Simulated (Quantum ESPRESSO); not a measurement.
# SiC (Moissanite 3C): phonons by level of theory, part 4 of 6

Aim: how far do the phonons of SiC (Moissanite 3C) hang on the functional and the potentials?

Quantum ESPRESSO 7.5; DFT LDA, scalar-relativistic, plane waves, PseudoDojo norm-conserving pseudopotentials.

So far, mean static dielectric tensor (ions relaxed, fixed cell): step 6 (modes with the sum rule) 10.2; step 11 (PBE PseudoDojo norm-conserving, cell volume +3.8 %) 10.3.

**15. Hessian of the dispersion term, PBE+D3(BJ), GBRV ultrasoft**

Level of this step: DFT PBE+D3(BJ), scalar-relativistic, plane waves, GBRV ultrasoft pseudopotentials (Quantum ESPRESSO).

The dispersion term is no part of the electronic response, so its second derivatives are made apart and read by ph.x.

d3hess.in reads:

```
 &input
    prefix='x',
    outdir='./tmp',
    step=0.001,
 /
```

The run is started by

```console
$ d3hess.x -in d3hess.in > d3hess.out
```

The log of the run:

```text
[banner, memory and clock lines left out]
Program d3hess v.7.5

     ./tmp/x.save/

     IMPORTANT: XC functional enforced from input :
     Exchange-correlation= PBE
                           (   1   4   3   4   0   0   0)
     Any further DFT definition will be discarded
     Please, verify this is what you really want

     G-vector sticks info

     Differentiation step:           0.001000000000
     DFT-D3 version:    4
     DFT-D3 threebody: F
     Using a general (and memory consuming) algorithm for any q

 |G(force)| =   8.9801016551793213E-003  supercell gradient
 |G(force)| =   8.7899828624736205E-009  supercell gradient for atoms in the unit cell
 |G(force)| =   8.7899828624736205E-009  unit cell gradient

     Number of images for CN:    9   9   9

     Number of images for VdW:   20  20  20

     DFT-D3 dispersion forces in the unit cell:
     atom    1 type  1   force =    -0.00000000    0.00000000    0.00000000
     atom    2 type  2   force =     0.00000000   -0.00000000   -0.00000000

     Number of cells replicated along each semiaxis:   20  20  20

     Number of cells used for Hessian allocations:   20  20  20
     Number of cells in the supercell (Hessian):     68921
     Number of atoms in the supercell (Hessian):    137842
     Hessian allocation dimensions:   2481156

     Three body terms in DFT-D3 disabled for Hessian calculation
     Displacement step:    1   1  -1

 |G(force)| =   1.4221624659707369E-002  supercell gradient
 |G(force)| =   1.8556136710671282E-007  supercell gradient for atoms in the unit cell
 |G(force)| =   1.8556136710671282E-007  unit cell gradient
     Displacement step:    1   1   1

 |G(force)| =   1.4221303699124483E-002  supercell gradient
 |G(force)| =   1.7422887680843052E-007  supercell gradient for atoms in the unit cell
 |G(force)| =   1.7422887680843052E-007  unit cell gradient
 |H(unit cell)| =   3.5393043022636412E-007
     Displacement step:    1   2  -1

 |G(force)| =   1.4221303699127176E-002  supercell gradient
 |G(force)| =   1.7422887680896516E-007  supercell gradient for atoms in the unit cell
 |G(force)| =   1.7422887680896516E-007  unit cell gradient
     Displacement step:    1   2   1

 |G(force)| =   1.4221624659705483E-002  supercell gradient
 |G(force)| =   1.8556136710763895E-007  supercell gradient for atoms in the unit cell
 |G(force)| =   1.8556136710763895E-007  unit cell gradient
 |H(unit cell)| =   3.5393043022561063E-007
     Displacement step:    1   3  -1

 |G(force)| =   1.4221303699125427E-002  supercell gradient
 |G(force)| =   1.7422887680845234E-007  supercell gradient for atoms in the unit cell
 |G(force)| =   1.7422887680845234E-007  unit cell gradient
     Displacement step:    1   3   1

 |G(force)| =   1.4221624659706132E-002  supercell gradient
 |G(force)| =   1.8556136710633364E-007  supercell gradient for atoms in the unit cell
 |G(force)| =   1.8556136710633364E-007  unit cell gradient
 |H(unit cell)| =   3.5393043022539114E-007
     Displacement step:    2   1  -1

 |G(force)| =   8.9799954786675580E-003  supercell gradient
 |G(force)| =   1.0649930495885416E-007  supercell gradient for atoms in the unit cell
 |G(force)| =   1.0649930495885416E-007  unit cell gradient
     Displacement step:    2   1   1

 |G(force)| =   8.9804158482675641E-003  supercell gradient
 |G(force)| =   1.1797982597801499E-007  supercell gradient for atoms in the unit cell
 |G(force)| =   1.1797982597801499E-007  unit cell gradient
 |H(unit cell)| =   2.1861931226919634E-007
     Displacement step:    2   2  -1

 |G(force)| =   8.9804158482677133E-003  supercell gradient
 |G(force)| =   1.1797982597967478E-007  supercell gradient for atoms in the unit cell
 |G(force)| =   1.1797982597967478E-007  unit cell gradient
     Displacement step:    2   2   1

 |G(force)| =   8.9799954786674505E-003  supercell gradient
 |G(force)| =   1.0649930495957772E-007  supercell gradient for atoms in the unit cell
 |G(force)| =   1.0649930495957772E-007  unit cell gradient
 |H(unit cell)| =   2.1861931227678334E-007
     Displacement step:    2   3  -1

 |G(force)| =   8.9804158482674184E-003  supercell gradient
 |G(force)| =   1.1797982598354231E-007  supercell gradient for atoms in the unit cell
 |G(force)| =   1.1797982598354231E-007  unit cell gradient
     Displacement step:    2   3   1

 |G(force)| =   8.9799954786673915E-003  supercell gradient
 |G(force)| =   1.0649930495708043E-007  supercell gradient for atoms in the unit cell
 |G(force)| =   1.0649930495708043E-007  unit cell gradient
 |H(unit cell)| =   2.1861931227158002E-007

     Writing Hessian on file: ./tmp/x.hess
```

It took 2.8 s on 1 thread of Arm Neoverse V1, shared host.

**16. Zone-centre response, PBE+D3(BJ), GBRV ultrasoft**

It starts from a fresh copy of the ground state of step 14.

ph.in reads:

```
phonons
 &inputph
    prefix='x',
    outdir='./tmp',
    fildyn='g.dyn',
    tr2_ph=1.0d-18,
    epsil=.true.,
 /
0.000000000000 0.000000000000 0.000000000000
```

The run is started by

```console
$ OMP_NUM_THREADS=1 mpirun -n 4 ph.x -nk 4 -in ph.in > ph.out
```

The log of the run:

```text
[banners, grids, parts of the stress and lines that vanish by symmetry left out]
[banner, memory and clock lines left out]
Program PHONON v.7.5

[...]
Exchange-correlation= PBE
                           (   1   4   3   4   0   0   0)
[...]
kinetic-energy cut-off    =      45.0000  Ry
     charge density cut-off    =     270.0000  Ry
     convergence threshold     =      1.0E-18
[...]
Exchange-correlation= PBE
                           (   1   4   3   4   0   0   0)
[...]
q = (   0.0000000   0.0000000   0.0000000 )
     25 Sym.Ops. (with q -> -q+G )
     G cutoff =  230.8245  (  10417 G-vectors)     FFT grid: ( 32, 32, 32)
     G cutoff =  153.8830  (   5673 G-vectors)  smooth grid: ( 25, 25, 25)
     number of k points=    72
[...]
Mode symmetry, T_d (-43m)  point group:
[...]
Dielectric constant
[...]
End of electric fields calculation
          Dielectric constant in cartesian axis
[...]
Ey  (        0.00000        2.72344        0.00000 )
      Ez  (        0.00000        0.00000        2.72344 )
           atom    2  C     Mean Z*:       -2.72563
      Ex  (       -2.72563        0.00000       -0.00000 )
      Ey  (        0.00000       -2.72563       -0.00000 )
      Ez  (       -0.00000       -0.00000       -2.72563 )
          Effective charges Sum: Mean:       -0.00218
[...]
Effective charges (d Force / dE) in cartesian axis with asr applied:
           atom    1  Si    Mean Z*:        2.72453
[...]
atom    2  C     Mean Z*:       -2.72453
[...]
q = (    0.000000000   0.000000000   0.000000000 )
[...]
freq (    1) =       0.063249 [THz] =       2.109756 [cm-1]
     freq (    2) =       0.063249 [THz] =       2.109756 [cm-1]
     freq (    3) =       0.063249 [THz] =       2.109756 [cm-1]
     freq (    4) =      23.825234 [THz] =     794.724260 [cm-1]
     freq (    5) =      23.825234 [THz] =     794.724260 [cm-1]
     freq (    6) =      23.825234 [THz] =     794.724260 [cm-1]
[...]
Mode symmetry, T_d (-43m)  point group:
     freq (   1-   3) =          2.1  [cm-1]   --> T_2  G_15 P_4   I+R
     freq (   4-   6) =        794.7  [cm-1]   --> T_2  G_15 P_4   I+R
```

Wall time 25 s (4 MPI ranks).

Read from the output:

```yaml
miss_of_the_charge_sum_rule: 0.002190 e
largest_acoustic_frequency_at_the_zone_centre_before_the_sum_rule: 2.11 cm⁻¹
highest_optical_zone_centre_mode_no_lo_to_term: 794.7 cm⁻¹
lowest_optical_zone_centre_mode: 794.7 cm⁻¹
mean_high_frequency_dielectric_constant: 6.932
largest_born_charge_in_size_third_of_the_trace: 2.726 e
```

Born charge (rows field, columns displacement), before the sum rule (e), principal values of the symmetric part by kind of site:

| atom | atoms with these values | low | middle | high | mean |
| --- | --- | --- | --- | --- | --- |
| Si1 | 1 | 2.72 | 2.72 | 2.72 | 2.72 |
| C2 | 1 | -2.73 | -2.73 | -2.73 | -2.73 |

In full for Si1:

```
2.72 0.00 0.00
0.00 2.72 0.00
0.00 0.00 2.72
```

The acoustic modes at Γ come out as far as 2.1 cm⁻¹ from zero, where they should vanish, a small numerical error; the Born charges miss their sum rule by 0.0022 e, which is good.

**17. Modes with the sum rule, PBE+D3(BJ), GBRV ultrasoft**

dynmat.in reads:

```
 &input
    fildyn='g.dyn',
    asr='simple',
    fileig='dynmat.eig',
    lperm=.true.,
 /
```

The run is started by

```console
$ dynmat.x -in dynmat.in > dynmat.out
```

The log of the run:

```text
[banners, grids, parts of the stress and lines that vanish by symmetry left out]
[banner, memory and clock lines left out]
Program DYNMAT v.7.5

     Reading Dynamical Matrix from file g.dyn
     ...Force constants read
     ...epsilon and Z* read
     A direction for q was not specified:TO-LO splitting will be absent

     Polarizability (A^3 units)
     multiply by 0.335878 for Clausius-Mossotti correction
         9.698008    0.000000    0.000000
         0.000000    9.698008   -0.000000
[...]
IR activities are in (D/A)^2/amu units

# mode   [cm-1]    [THz]      IR
    1     -0.00   -0.0000    0.0000
    2      0.00    0.0000    0.0000
    3      0.00    0.0000    0.0000
    4    794.71   23.8248   20.3564
    5    794.71   23.8248   20.3564
    6    794.71   23.8248   20.3564

Electronic dielectric permittivity tensor (relative, adimensional)
[...]
... with zone-center polar mode contributions
[...]
-0.000000   10.277858    0.000000
         0.000000    0.000000   10.277858
```

It took 0.45 s on 1 thread.

Read from the output:

```yaml
mean_static_dielectric_constant: 10.28
```

Unit eigenvectors of the mass-weighted matrix after the sum rule; no LO-TO term. Modes at Γ, with each element's share of the kinetic energy:

| mode | frequency (cm⁻¹) | symmetry | Si % | C % |
| --- | --- | --- | --- | --- |
| 1 | 0.0 | acoustic | 70 | 30 |
| 2 | 0.0 | acoustic | 70 | 30 |
| 3 | 0.0 | acoustic | 70 | 30 |
| 4 | 794.7 | T2 | 30 | 70 |
| 5 | 794.7 | T2 | 30 | 70 |
| 6 | 794.7 | T2 | 30 | 70 |

With PBE+D3(BJ) and GBRV ultrasoft the highest optical mode lies at 795 cm⁻¹, -0.4 % from the first level, in a cell 1.5 % larger.

**18. Check by a frozen phonon, PBE+D3(BJ), GBRV ultrasoft**

The atoms are moved along one mode, by 0.015 Å at most in any Cartesian component, and the restoring forces give its frequency without the response code: a check of the response kernel of this functional.

frozen.in reads:

```
 &control
    calculation='scf',
    prefix='x',
    outdir='./tmp',
    pseudo_dir='./pseudo',
    tprnfor=.true.,
 /
 &system
    ibrav=0,
    nat=2,
    ntyp=2,
    ecutwfc=45.0,
    ecutrho=270.0,
    occupations='fixed',
    nbnd=6,
    vdw_corr='grimme-d3',
    dftd3_version=4,
    dftd3_threebody=.false.,
 /
 &electrons
    conv_thr=1.0d-11,
    mixing_beta=0.7,
    electron_maxstep=100,
 /
ATOMIC_SPECIES
 Si     28.0850  Si.upf
 C      12.0110  C.upf
CELL_PARAMETERS angstrom
    -2.173827302    0.000000000    2.173827302
     0.000000000    2.173827302    2.173827302
    -2.173827302    2.173827302    0.000000000
ATOMIC_POSITIONS crystal
 Si    -0.001475504  -0.001475504   0.001475504
 C      0.253450136   0.253450136   0.246549864
K_POINTS automatic
 12 12 12 0 0 0
```

The run is started by

```console
$ OMP_NUM_THREADS=1 mpirun -n 4 pw.x -nk 4 -in frozen.in > frozen.out
```

The log of the run:

```text
[banners, grids, parts of the stress and lines that vanish by symmetry left out]
[banner, memory and clock lines left out]
Program PWSCF v.7.5

[...]
kinetic-energy cutoff     =      45.0000  Ry
     charge density cutoff     =     270.0000  Ry
     scf convergence threshold =      1.0E-11
[...]
Exchange-correlation= SLA  PW   PBE  PBE
                           (   1   4   3   4   0   0   0)
[...]
4 Sym. Ops. (no inversion) found
[...]
number of k points=   280
[...]
End of self-consistent calculation
[...]
highest occupied, lowest unoccupied level (ev):     9.6477   10.9086
!    total energy              =     -21.16124297 Ry
[...]
convergence has been achieved in  11 iterations
[...]
atom    1 type  1   force =     0.00000000    0.00000000    0.01626495
     atom    2 type  2   force =    -0.00000000   -0.00000000   -0.01626495
     Total force =     0.023002     Total SCF correction =     0.000000

     XML data file, charge density, pseudopotentials, collected wavefunctions
```

Elapsed: 6.3 s, on 4 MPI ranks.

Read from the output:

```yaml
gap_on_the_k_mesh: 1.261 eV
frequency_from_the_forces: 794.5 cm⁻¹
frequency_from_linear_response: 794.7 cm⁻¹
```

The forces give 794.5 cm⁻¹ against 794.7 cm⁻¹ from linear response after the sum rule.

**19. Relaxing the cell and atoms, Wu-Cohen GGA, GBRV ultrasoft**

The potential files stay those of the level before; they were made for another functional, which input_dft overrides.

This step: DFT Wu-Cohen GGA, scalar-relativistic, plane waves, GBRV ultrasoft pseudopotentials (Quantum ESPRESSO 7.5).

relax.in reads:

```
 &control
    calculation='vc-relax',
    prefix='x',
    outdir='./tmp',
    pseudo_dir='./pseudo',
    tprnfor=.true.,
    tstress=.true.,
    forc_conv_thr=2.0d-05,
    etot_conv_thr=1.0d-07,
    nstep=40,
 /
 &system
    ibrav=0,
    nat=2,
    ntyp=2,
    ecutwfc=54,
    ecutrho=324.0,
    input_dft='wc',
    occupations='fixed',
    nbnd=6,
 /
 &electrons
    conv_thr=1.0d-11,
    mixing_beta=0.7,
    electron_maxstep=100,
 /
 &ions
 /
 &cell
    press_conv_thr=0.2,
 /
ATOMIC_SPECIES
 Si     28.0850  Si.upf
 C      12.0110  C.upf
CELL_PARAMETERS angstrom
    -2.162789554    0.000000000    2.162789554
     0.000000000    2.162789554    2.162789554
    -2.162789554    2.162789554    0.000000000
ATOMIC_POSITIONS crystal
 Si     0.000000000   0.000000000   0.000000000
 C      0.250000000   0.250000000   0.250000000
K_POINTS automatic
 12 12 12 0 0 0
```

The run is started by

```console
$ OMP_NUM_THREADS=1 mpirun -n 4 pw.x -nk 4 -in relax.in > relax.out
```

The log of the run:

```text
[banners, grids, parts of the stress and lines that vanish by symmetry left out]
[banner, memory and clock lines left out]
Program PWSCF v.7.5

[...]
Exchange-correlation= WC
                           (   1   4  11   4   0   0   0)
[...]
kinetic-energy cutoff     =      54.0000  Ry
     charge density cutoff     =     324.0000  Ry
     scf convergence threshold =      1.0E-11
[...]
energy convergence thresh.=      1.0E-07
     force convergence thresh. =      2.0E-05
     press convergence thresh. =      2.0E-01
     Exchange-correlation= WC
                           (   1   4  11   4   0   0   0)
[...]
24 Sym. Ops. (no inversion) found
[...]
number of k points=    72
[...]
End of self-consistent calculation
[...]
highest occupied, lowest unoccupied level (ev):     9.7015   10.9397
!    total energy              =     -21.08746874 Ry
[...]
scf convergence threshold =      1.0E-13
[...]
press convergence thresh. =      2.0E-01
     Exchange-correlation= WC
                           (   1   4  11   4   0   0   0)
[...]
24 Sym. Ops. (no inversion) found
[...]
number of k points=    72
[...]
c_bands:  1 eigenvalues not converged
     c_bands:  1 eigenvalues not converged
     c_bands:  1 eigenvalues not converged
[...]
End of self-consistent calculation
[...]
highest occupied, lowest unoccupied level (ev):     9.3553   10.6169
!    total energy              =     -21.08826717 Ry
[...]
convergence has been achieved in  12 iterations
[...]
atom    1 type  1   force =     0.00000000   -0.00000000    0.00000000
     atom    2 type  2   force =    -0.00000000   -0.00000000    0.00000000
     Total force =     0.000000     Total SCF correction =     0.000000
[...]
total   stress  (Ry/bohr**3)                   (kbar)     P=        0.02
[...]
XML data file, charge density, pseudopotentials, collected wavefunctions
```

It took 14 s on 4 MPI ranks.

Relaxation path:

| step | energy less that of the first step (eV) | largest force (eV/Å) | pressure (GPa) | volume (Å³) |
| --- | --- | --- | --- | --- |
| 1 | 0.0000 | 0.0000 | 6.33 | 20.23 |
| 2 | -0.0105 | 0.0000 | -1.04 | 20.89 |
| 3 | -0.0109 | 0.0000 | -0.04 | 20.80 |
| 4 | -0.0109 | 0.0000 | 0.00 | 20.79 |
| 5 | -0.0109 | 0.0000 | 0.00 | 20.79 |

| conventional cell, symmetrised | before | after | change |
| --- | --- | --- | --- |
| a (Å) | 4.326 | 4.365 | +0.9 % |
| b (Å) | 4.326 | 4.365 | +0.9 % |
| c (Å) | 4.326 | 4.365 | +0.9 % |
| volume (Å³/atom) | 10.12 | 10.40 | +2.8 % |

The relaxed structure:

```
CELL_PARAMETERS angstrom
-2.18260 0.00000 2.18260
0.00000 2.18260 2.18260
-2.18260 2.18260 0.00000
ATOMIC_POSITIONS crystal
Si 0.00000 0.00000 0.00000
C 0.25000 0.25000 0.25000
```

This step gave:

```yaml
volume_per_atom: 10.40 Å³
pressure: 0.002 GPa
gap_on_the_k_mesh: 1.262 eV
```

The volume changes by +2.8 % from the cell with which this run began.

**20. Self-consistent run for the response, Wu-Cohen GGA, GBRV ultrasoft**

scf.in reads:

```
 &control
    calculation='scf',
    prefix='x',
    outdir='./tmp',
    pseudo_dir='./pseudo',
    tprnfor=.true.,
    tstress=.true.,
 /
 &system
    ibrav=0,
    nat=2,
    ntyp=2,
    ecutwfc=45.0,
    ecutrho=270.0,
    input_dft='wc',
    occupations='fixed',
    nbnd=6,
 /
 &electrons
    conv_thr=1.0d-12,
    mixing_beta=0.7,
    electron_maxstep=100,
 /
ATOMIC_SPECIES
 Si     28.0850  Si.upf
 C      12.0110  C.upf
CELL_PARAMETERS angstrom
    -2.182603063    0.000000000    2.182603063
     0.000000000    2.182603063    2.182603063
    -2.182603063    2.182603063    0.000000000
ATOMIC_POSITIONS crystal
 Si     0.000000000   0.000000000   0.000000000
 C      0.250000000   0.250000000   0.250000000
K_POINTS automatic
 12 12 12 0 0 0
```

The run is started by

```console
$ OMP_NUM_THREADS=1 mpirun -n 4 pw.x -nk 4 -in scf.in > scf.out
```

The log of the run:

```text
[banners, grids, parts of the stress and lines that vanish by symmetry left out]
[banner, memory and clock lines left out]
Program PWSCF v.7.5

[...]
Exchange-correlation= WC
                           (   1   4  11   4   0   0   0)
[...]
kinetic-energy cutoff     =      45.0000  Ry
     charge density cutoff     =     270.0000  Ry
     scf convergence threshold =      1.0E-12
[...]
Exchange-correlation= WC
                           (   1   4  11   4   0   0   0)
[...]
24 Sym. Ops. (no inversion) found
[...]
number of k points=    72
[...]
End of self-consistent calculation
[...]
highest occupied, lowest unoccupied level (ev):     9.3555   10.6169
!    total energy              =     -21.08816091 Ry
[...]
convergence has been achieved in  11 iterations
[...]
atom    1 type  1   force =     0.00000000   -0.00000000    0.00000000
     atom    2 type  2   force =     0.00000000    0.00000000    0.00000000
     Total force =     0.000000     Total SCF correction =     0.000000
[...]
total   stress  (Ry/bohr**3)                   (kbar)     P=       -0.90
[...]
XML data file, charge density, pseudopotentials, collected wavefunctions
```

The job ended after 2.8 s (4 MPI ranks).

This step gave:

```
pressure          : -0.09000 GPa
gap on the k-mesh : 1.261 eV
```

[end of part 4 of 6]

[Host names and launcher messages were left out of these logs when they were recorded.]

[Logs are printed without paths, hosts, clocks, repeated set-up lines and the standing remarks that a program may print on its own settings, such as how far it seeks lower states.]

[Hosts, paths, dates, database ids (printed as entryN), source tags and the programs' standing remarks are cut or masked in the printed files.]
